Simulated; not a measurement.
# Mg_Cs in CsBr (Pm-3m), charge +1

One charge state (+1) of a substitutional impurity in CsBr (Pm-3m), run in a cell of 256 host atoms with 1 Cs taken out and 1 Mg put in.

Method: plane-wave PAW DFT, PBE; relaxation and single points of a defect supercell at fixed charge in a uniform background.

### 1. The starting structure

The cell holds 256 atoms: 127 Cs, 128 Br and 1 Mg. Its edges and angles: a = 24.814 Å, b = 24.814 Å, c = 24.814 Å, α = 60.0°, β = 60.0°, γ = 60.0°. It derives from CsBr (space group Pm-3m). Nearest the centre at fractional (0.500, 0.500, 0.500): Mg169 at 0.00 Å, Br92 at 3.80 Å, Br104 at 3.80 Å, Br171 at 3.80 Å, Br88 at 3.80 Å, Br152 at 3.80 Å, Br167 at 3.80 Å, Br107 at 3.80 Å. The cell carries charge +1.

The host's dielectric constants go in as inputs: 2.98 for the electrons alone, 12.14 with the ions, computed on the host (DFPT, PBEsol).

The cell's shortest repeat is 24.8 Å.

### 2. The atoms on their starting sites, PBE

The cell holds 1 electron fewer than the neutral one, with a uniform background that keeps it neutral on the whole.

qp1.ideal/input.yaml

```yaml
crystal:
  lattice:
    - [0.0, 4.38646809, 4.38646809]
    - [4.38646809, 0.0, 4.38646809]
    - [4.38646809, 4.38646809, 0.0]
  atoms:
    - { symbol: Cs, position: [0.0, 0.0, 0.0] }
    - { symbol: Cs, position: [0.5, 0.5, 0.5] }
    - { symbol: Br, position: [0.25, 0.25, 0.25] }
    - { symbol: Br, position: [0.75, 0.75, 0.75] }
  supercell: [4, 4, 4]
  defects: [{ substitution: { at: 168, symbol: Mg } }]
total_charge: 1
basis:
  ecutwfc: 420
  xc_grid: 2
hamiltonian:
  xc: pbe
kpoints:
  mp_grid: { grid: [1, 1, 1] }
scf:
  occupations: { method: fermi_dirac, width: 0.01 }
  max_iter: 60
output:
  forces: true
  charged_corrections:
    epsilon: 2.98
    static_epsilon: 12.14
    defect_position: [0.5, 0.5, 0.5]
  eigenvalues: true
checkpoint:
  write: "../qp1.ideal.run"
  compress: false
  write_wavefunctions: false
  write_every: 100000
```

Run with:

```
> dft run input.yaml --threads 32 --pin off --max-ram 84787MiB --backend cuda --events-out ev --progress --plain --runs-dir out --max-vram 78GiB
```

Numbers of over 12 decimals in the logs are rounded to 6 here.

Output:

```text
[... repeated set-up lines and file paths are left out, and long positions are rounded to six places ...]
Engine: dft, aarch64-unknown-linux-gnu
Pseudopotentials: kind: paw
Pseudopotential: Cs, paw, valence charge 9, recommended cutoff 420 eV (normal), Cs.paw
Pseudopotential: Br, paw, valence charge 7, recommended cutoff 420 eV (normal), Br.paw
Pseudopotential: Mg, paw, valence charge 10, recommended cutoff 420 eV (normal), Mg.paw
Functional definition: PBE
  parameter kappa = 0.804
  parameter beta = 0.066725
  exchange = pbe_x(kappa = kappa, mu = beta*pi^2/3)
  correlation = pbe_c(beta = beta)
device memory: the entry about to start is reckoned to put 35.4 GiB on a device that reports 182.5 GiB free (of which the cap on the GPU budget leaves the run 78.0 GiB)
GPU FFT provider: cuFFT
GPU libraries: cuBLAS 13.8.1, cuFFT 12.4.0, cuSOLVER 12.3.2
GPU matrix products: emulated (plane waves: as basis.precision tells), large ones in fixed point in workspaces of 1.00 GiB
Crystal: 256 atoms, lattice volume = 10803.262 Å³
Basis set: ecut = 420 eV, 211375 PW (Γ), exchange–correlation on 360×360×360 points (8 copies of the dense FFT grid, shifted against one another)
Bands: 1280, of which v1, the nominal top of the filled ones, is band 1024 counted from 1 (1023 counted from 0)
Symmetry: 48 space group operations
Space group: Fm-3m (ITA 225), of the structure as read, at distance tolerance 2.2e-4 Å
k-points: 1
Non-local potential: Cs, projectors of the file, l = 0: 3, l = 1: 2, l = 2: 2, l = 3: 2
Non-local potential: Br, projectors of the file, l = 0: 2, l = 1: 2, l = 2: 2
Non-local potential: Mg, projectors of the file, l = 0: 3, l = 1: 2, l = 2: 1
PAW form: soft (Blöchl's): semilocal exchange-correlation on the pseudo side does not see the compensation charge
PAW one-centre angular grid: Cs, 194 points (default); XC on 64 Gauss nodes
PAW one-centre angular grid: Br, 110 points (default); XC on 64 Gauss nodes
PAW one-centre angular grid: Mg, 110 points (default); XC on 64 Gauss nodes
Initial density: superposition of atomic densities (neutral atoms scaled as one to the charged cell's electrons: chi_scale 0, normalization atom), corrected by the library's trained network
Initial wavefunctions: pseudopotential atomic-orbital guess
GPU buffer pool allocated for 5832000 grid points (all kernels)
GPU transforms: local potential and band sums: pruned to the plane-wave sphere, on 180×180×180
Functional: x = pbe(κ = 0.804, μ = 0.219515), c = pbe(β = 0.066725)
SCF iter   1: F=—  HF=-1078811.651927 eV  |Δ(HF+E_count)|=         —  Δρ=1.29e-3  dr2=2.42e0  Hψ=6291
preconditioner: auto → Resta (q_TF=auto, 2.068 Å⁻¹)  ε∞=2.9  [insulator: Δε(μ)=1.803 eV  Ē_g=10.858 eV  σ=0.010 eV  W_gap=1.00  n_scr=1638 (ndim 8)  ℏωp=15.1 eV  f_vac=0.000  D(μ)=0.00/eV (n_scr^D=0)  ε∞_Penn≈2.9]
SCF iter   2: F=—  HF=-1078810.942436 eV  |Δ(HF+E_count)|=   7.09e-1  Δρ=8.25e-4  dr2=4.87e-1  Hψ=2381
SCF iter   3: F=—  HF=-1078810.787260 eV  |Δ(HF+E_count)|=   1.55e-1  Δρ=3.32e-4  dr2=2.60e-2  Hψ=2072
automatic band count: iteration 3 solves 1187 bands in place of 1280: the levels show a gap, and the empty bands left out lie too high to hold charge; the band table lists the bands solved (type scf.n_extra_bands for more)
SCF iter   4: F=—  HF=-1078810.789572 eV  |Δ(HF+E_count)|=   2.31e-3  Δρ=8.86e-5  dr2=1.62e-3  Hψ=2399
SCF iter   5: F=—  HF=-1078810.790156 eV  |Δ(HF+E_count)|=   5.84e-4  Δρ=2.30e-5  dr2=1.04e-4  Hψ=2057
SCF iter   6: F=—  HF=-1078810.785664 eV  |Δ(HF+E_count)|=   4.49e-3  Δρ=6.37e-6  dr2=7.27e-6  Hψ=1968
SCF iter   7: F=—  HF=-1078810.785376 eV  |Δ(HF+E_count)|=   2.88e-4  Δρ=1.47e-6  dr2=4.95e-7  Hψ=1852
SCF iter   8: F=-1078810.785376 eV  HF=-1078810.785376 eV  |Δ(HF+E_count)|=   4.60e-7  Δρ=4.78e-7  dr2=3.64e-8  Hψ=7909
SCF 1 converged in 8 iterations: F = -1078810.785376 eV  dr2 = 3.64e-8
  greatest PAW one-centre occupation: 1.000 electrons in one spin orbital (limit 2), on the Mg atom at site 168 (counted from 0), in its partial waves of l = 0
SCF converged after 8 iterations
Free energy (F): -1078810.785376 eV
Harris-Foulkes:  -1078810.785376 eV  (|F-HF|=4.66e-10)
Internal energy: -1078810.785376 eV  (E = F + TS)
E sigma→0 (E₀):  -1078810.785376 eV
Entropy (-TS):   -0.000000 eV (-0.000 meV/atom)
Fermi energy:    2.764959 eV
--- Per-component energies (eV) ---
  E_band       = -8861.560044
  E_kinetic    = 35270.007763
  E_local      = -57993.827804  (includes V_loc(G=0)·N_el)
  E_nonlocal   = 12893.036021
  E_hartree    = 17295.126351
  E_xc         = -56121.873623
  E_vxc        = -29479.268272  (∫ρ·V_xc dr)
  E_paw        = -931327.725450  (= ΣΔE_a)
  E_vpaw       = -4141.750253  (= ΣTr[D̂ρ^β])
  E_aug_tail   = -0.000209  (compensation charges beyond the density's cutoff)
  E_ewald      = -98825.528426
  E_smearing   = -0.000000  (= −TS)
  E_closure    = 0.000000  (closes the sum)
  E_deformation_potential = 10.603186  (in the stress; not in F)
  Σ components = -1078810.785376   (vs F -1078810.785376, Δ=0.00e0)
--- Forces (eV/Å), atoms counted from 1 ---
  atom   1  Cs     0.00000000    -0.00000000    -0.00000000
  atom   2  Cs    -0.00370845    -0.00370845    -0.00370845
  [... 4 atoms left out ...]
  [... 250 more lines of this table ...]
  max |Σ_I F_I| component: 5.22e-16 eV/Å
--- Charged-cell corrections in eV (Makov–Payne, q = +1.000 e, ε = 2.980 of the electrons, 12.140 with the ions) ---
  F (periodic)     = -1078810.785376  (uncorrected; the corrections below are reported, never added to it)
  E_corr1          = +0.315665  (monopole, q²α_M/2εL)
  F Makov-Payne    = n/a  (the rows are of the electrons' constant alone; dft place-levels tells what screens the charge)
  no potential alignment in this run, which stands beside a crystal: run the host's input off dft write-host-input, and read the two finished runs by dft place-levels (neither reads a slab, a wire or a sheet, whose cell leaves a vacuum)
--- Band table (eV) ---
  k-point 0: bands = ["-75.9384", "-42.6930", "-42.6930", "-42.6930", "-17.6277", "-17.6245", "-17.6245", "-17.6245", "-17.6229", [... rest cut ...]
```

It took 7.1 s on 1 × NVIDIA GB200 with 32 threads of Arm Neoverse V2, shared host; peak memory 2.8 GiB.

### 3. Geometry

Each atom starts 0.05 Å or so off its site in a random direction: a symmetric start keeps its symmetry, and would miss off-centre moves and Jahn–Teller distortions.

qp1.relax/input.yaml, as its differences from qp1.ideal/input.yaml of step 2:

```diff
@@ -21,3 +21,3 @@
 scf:
-  occupations: { method: fermi_dirac, width: 0.01 }
+  occupations: { method: fixed }
   max_iter: 60
@@ -29,7 +29,10 @@
     defect_position: [0.5, 0.5, 0.5]
-  eigenvalues: true
+relax:
+  f_tol: 0.02
+  max_steps: 60
+  random_displacement: { amplitude: 0.05, seed: 20 }
 checkpoint:
-  write: "../qp1.ideal.run"
+  write: "../qp1.relax.run"
   compress: false
-  write_wavefunctions: false
+  write_wavefunctions: true
   write_every: 100000
```

Output:

```text
[...]
GPU FFT provider: cuFFT
GPU libraries: cuBLAS 13.8.1, cuFFT 12.4.0, cuSOLVER 12.3.2
[...]
Crystal: 256 atoms, lattice volume = 10803.262 Å³
Basis set: ecut = 420 eV, 211375 PW (Γ), exchange–correlation on 360×360×360 points (8 copies of the dense FFT grid, shifted against one another)
Bands: 1280, of which v1, the nominal top of the filled ones, is band 1024 counted from 1 (1023 counted from 0)
Symmetry: 1 space group operations
k-points: 1
[...]
GPU buffer pool allocated for 5832000 grid points (all kernels)
[...]
SCF iter   1: F=—  HF=-1078811.181692 eV  |Δ(HF+E_count)|=         —  Δρ=1.34e-3  dr2=2.49e0  Hψ=3675
[...]
SCF iter   7: F=-1078810.390657 eV  HF=-1078810.390658 eV  |Δ(HF+E_count)|=   6.55e-6  Δρ=2.80e-6  dr2=1.80e-6  Hψ=3864
SCF 1 converged in 7 iterations: F = -1078810.390657 eV  dr2 = 1.80e-6
[...]
relax step   1: F+E_penalty+E_count = -1078810.39065718 eV  Δ(F+E_penalty+E_count) = +0.000e0 eV  max|allowed force component| = 4.378e-1 eV/Å  Δτ_max = 0.0000 Å  (7 SCF iters, dr2 threshold 1.00e-5 eV, accepted)
[...]
relax step   2: F+E_penalty+E_count = -1078811.51961303 eV  Δ(F+E_penalty+E_count) = -1.129e0 eV  max|allowed force component| = 3.324e-1 eV/Å  Δτ_max = 0.1948 Å  (5 SCF iters, dr2 threshold 1.20e-5 eV, accepted)
relax step   3: F+E_penalty+E_count = -1078812.14776877 eV  Δ(F+E_penalty+E_count) = -6.282e-1 eV  max|allowed force component| = 2.400e-1 eV/Å  Δτ_max = 0.1936 Å  (5 SCF iters, dr2 threshold 6.91e-6 eV, accepted)
relax step   4: F+E_penalty+E_count = -1078812.47762934 eV  Δ(F+E_penalty+E_count) = -3.299e-1 eV  max|allowed force component| = 3.314e-1 eV/Å  Δτ_max = 0.1945 Å  (5 SCF iters, dr2 threshold 3.00e-5 eV, accepted)
relax step   5: F+E_penalty+E_count = -1078812.64400425 eV  Δ(F+E_penalty+E_count) = -1.664e-1 eV  max|allowed force component| = 4.113e-1 eV/Å  Δτ_max = 0.1954 Å  (5 SCF iters, dr2 threshold 5.72e-5 eV, accepted)
relax step   6: F+E_penalty+E_count = -1078812.79442491 eV  Δ(F+E_penalty+E_count) = -1.504e-1 eV  max|allowed force component| = 3.779e-1 eV/Å  Δτ_max = 0.1913 Å  (5 SCF iters, dr2 threshold 1.00e-4 eV, accepted)
relax step   7: F+E_penalty+E_count = -1078813.00597937 eV  Δ(F+E_penalty+E_count) = -2.116e-1 eV  max|allowed force component| = 4.116e-1 eV/Å  Δτ_max = 0.1972 Å  (5 SCF iters, dr2 threshold 1.00e-4 eV, accepted)
relax step   8: F+E_penalty+E_count = -1078813.20044921 eV  Δ(F+E_penalty+E_count) = -1.945e-1 eV  max|allowed force component| = 3.158e-1 eV/Å  Δτ_max = 0.1955 Å  (6 SCF iters, dr2 threshold 1.00e-4 eV, accepted)
relax step   9: F+E_penalty+E_count = -1078813.39547404 eV  Δ(F+E_penalty+E_count) = -1.950e-1 eV  max|allowed force component| = 2.454e-1 eV/Å  Δτ_max = 0.1952 Å  (6 SCF iters, dr2 threshold 5.87e-5 eV, accepted)
relax step  10: F+E_penalty+E_count = -1078813.56621905 eV  Δ(F+E_penalty+E_count) = -1.707e-1 eV  max|allowed force component| = 1.291e-1 eV/Å  Δτ_max = 0.2000 Å  (6 SCF iters, dr2 threshold 3.55e-5 eV, accepted)
relax step  11: F+E_penalty+E_count = -1078813.67986935 eV  Δ(F+E_penalty+E_count) = -1.137e-1 eV  max|allowed force component| = 7.500e-2 eV/Å  Δτ_max = 0.2000 Å  (6 SCF iters, dr2 threshold 4.62e-6 eV, accepted)
relax step  12: F+E_penalty+E_count = -1078813.70769158 eV  Δ(F+E_penalty+E_count) = -2.782e-2 eV  max|allowed force component| = 1.157e-1 eV/Å  Δτ_max = 0.1896 Å  (6 SCF iters, dr2 threshold 1.56e-6 eV, accepted)
relax step  13: F+E_penalty+E_count = -1078813.70182590 eV  Δ(F+E_penalty+E_count) = +5.866e-3 eV  max|allowed force component| = 4.918e-2 eV/Å  Δτ_max = 0.0694 Å  (5 SCF iters, dr2 threshold 4.52e-6 eV, rejected (line search))
relax step  14: F+E_penalty+E_count = -1078813.71403878 eV  Δ(F+E_penalty+E_count) = -6.347e-3 eV  max|allowed force component| = 2.178e-2 eV/Å  Δτ_max = 0.0336 Å  (6 SCF iters, accepted)
[...]
relax step  15: F+E_penalty+E_count = -1078813.71439230 eV  Δ(F+E_penalty+E_count) = -3.535e-4 eV  max|allowed force component| = 1.362e-2 eV/Å  Δτ_max = 0.0288 Å  (6 SCF iters, accepted)
NSCF: frozen V_eff on 1 k-points
the band table was solved once a step of the walk had ended and its energy, with any forces and stress, was formed, with the checks that follow a solve (6978 applications of the Hamiltonian). They found nothing against the state; [...]
SCF converged after 6 iterations
Free energy (F): -1078813.714392 eV
[...]
Internal energy: -1078813.714392 eV  (E = F + TS)
E sigma→0 (E₀):  -1078813.714392 eV
Fermi energy:    2.553463 eV
[...]
--- Forces (eV/Å), atoms counted from 1 ---
  atom   1  Cs    -0.00015804     0.00230822     0.00291320
  atom   2  Cs    -0.00508303     0.00149105    -0.00167241
  [... 4 atoms left out ...]
  [... 250 more lines of this table ...]
  max |Σ_I F_I| component: 8.82e-5 eV/Å
--- Charged-cell corrections in eV (Makov–Payne, q = +1.000 e, ε = 12.140) ---
[...]
E_corr1          = +0.077486  (monopole, q²α_M/2εL)
  F Makov-Payne    = -1078813.636906  (F + E_corr1; no measured alignment; for a localised charge, not one spread in a band: unchecked)
[...]
--- Band table (eV) ---
[...]
--- Relaxed structure (15 steps of the walk, 14 accepted, 0 SCFs on fresh bases) ---
  F+E_penalty+E_count = -1078813.71439230 eV   max|allowed force component| = 1.362e-2 eV/Å
  atoms:
    - { symbol: Cs, position: [0.001825, -0.001732, 0.001743] }
    - { symbol: Cs, position: [0.124930, 0.125030, 0.124782] }
    [... 4 atoms left out ...]
  [... 250 more lines of this table ...]
```

It took 58 s on 1 × NVIDIA GB200 with 32 threads; peak memory 7.6 GiB.

Relaxation path:

| step | energy less that of the first step (eV) | largest force component (eV/Å) |
| --- | --- | --- |
| 1 | 0.0000 | 0.4378 |
| 2 | -1.1290 | 0.3324 |
| 3 | -1.7571 | 0.2400 |
| 4 | -2.0870 | 0.3314 |
| 5 | -2.2533 | 0.4113 |
| 6 | -2.4038 | 0.3779 |
| 7 | -2.6153 | 0.4116 |
| 8 | -2.8098 | 0.3158 |
| 9 | -3.0048 | 0.2454 |
| 10 | -3.1756 | 0.1291 |
| 11 | -3.2892 | 0.0750 |
| 12 | -3.3170 | 0.1157 |
| 13 | -3.3112 | 0.0492 |
| 14 | -3.3234 | 0.0218 |
| 15 | -3.3237 | 0.0136 |

Relaxation step 13 was tried and not accepted.

The atoms that moved most (Å, from the sites as typed, ahead of the random displacement, the mean shift of all atoms taken out):

| atom | dx | dy | dz | length |
| --- | --- | --- | --- | --- |
| Mg169 | 0.007 | 1.665 | -0.006 | 1.665 |
| Cs154 | 0.001 | 0.735 | 0.000 | 0.735 |
| Br152 | 0.383 | -0.137 | -0.385 | 0.559 |
| Br171 | -0.373 | -0.120 | -0.384 | 0.549 |
| Br155 | 0.384 | -0.121 | 0.373 | 0.548 |
| Br92 | -0.373 | -0.135 | 0.371 | 0.543 |
| Cs221 | 0.000 | 0.322 | 0.002 | 0.322 |
| Cs102 | 0.000 | 0.299 | 0.001 | 0.299 |

The largest force component ends at 0.0136 eV/Å, within the tolerance of 0.02 eV/Å. The energy fell by 3.32 eV, counted from the randomly displaced start.

Neighbours of Mg169 at the end:

| atom | distance (Å) |
| --- | --- |
| Br92 | 2.597 |
| Br152 | 2.598 |
| Br171 | 2.598 |
| Br155 | 2.599 |
| Cs154 | 3.457 |
| Cs106 | 4.692 |
| Cs90 | 4.693 |
| Cs166 | 4.698 |
| Cs150 | 4.698 |

From the caveats of place-levels on the PBE run of this state at the zone centre alone, each cut to its opening words:

- charge +1: how wide its charge is, is not read beside other atoms or cores, and a band state would take no correction
- charge +1: its only k-point is the zone centre, where a defect's energies can be off by tenths of an eV or more
- charge +1: its displacements don't fall off away from the defect: farther atoms stand 0.016 Å off the host's places

### 4. Outcome

```yaml
charge: +1
total_moment: none, the run has no spin polarisation
energy_gained_in_the_first_finished_relaxation_of_this_state_as_set_up: 3.32 eV, from the randomly displaced start
largest_displacement_from_the_ideal_sites: 1.66 Å
neighbours_of_mg169: Br 2.60, Br 2.60, Br 2.60, Br 2.60, Cs 3.46, Cs 4.69, Cs 4.69, Cs 4.70, Cs 4.70 Å
correction_by_place_levels_image_charge_and_alignment_pbe: 0.07 eV
move_of_mg169_off_its_site: 1.67 Å
```

At charge +1 the cell relaxes by 3.32 eV from its start (a figure that depends in part on that start) in its first finished relaxation; after the last one (PBE) atoms stand up to 1.66 Å from the ideal sites. place-levels (PBE) holds charge +1 at 0 μB, and puts (+1/0) at 3.09 eV above the valence top, with a gap of 4.26 eV. Counted from the ideal sites, the relaxation gains 2.93 eV. Under PBE, the energy fell by 3.324 eV from the randomly displaced start; against the sites as typed, Mg169 ends farthest off, by 1.66 Å, once the mean shift is taken out. The character of the states at the filling edge was not obtained, because no run with that analysis finished for this charge. Limits: PBE makes the gap too small and tends to spread out bound carriers; spin–orbit coupling, which can matter with heavy atoms, is left out.

[Logs are printed without paths, hosts, clocks, repeated set-up lines and the standing remarks that a program may print on its own settings, such as how far it seeks lower states.]

[Hosts, paths, dates, database ids (printed as entryN), source tags and the programs' standing remarks are cut or masked in the printed files.]

[A defect's name tells the site on which it was built; relaxed atoms can leave that site.]

[For some hosts the program warned that the k-mesh of the response run may be too coarse for force constants and the static dielectric constant; such warnings are not shown here.]
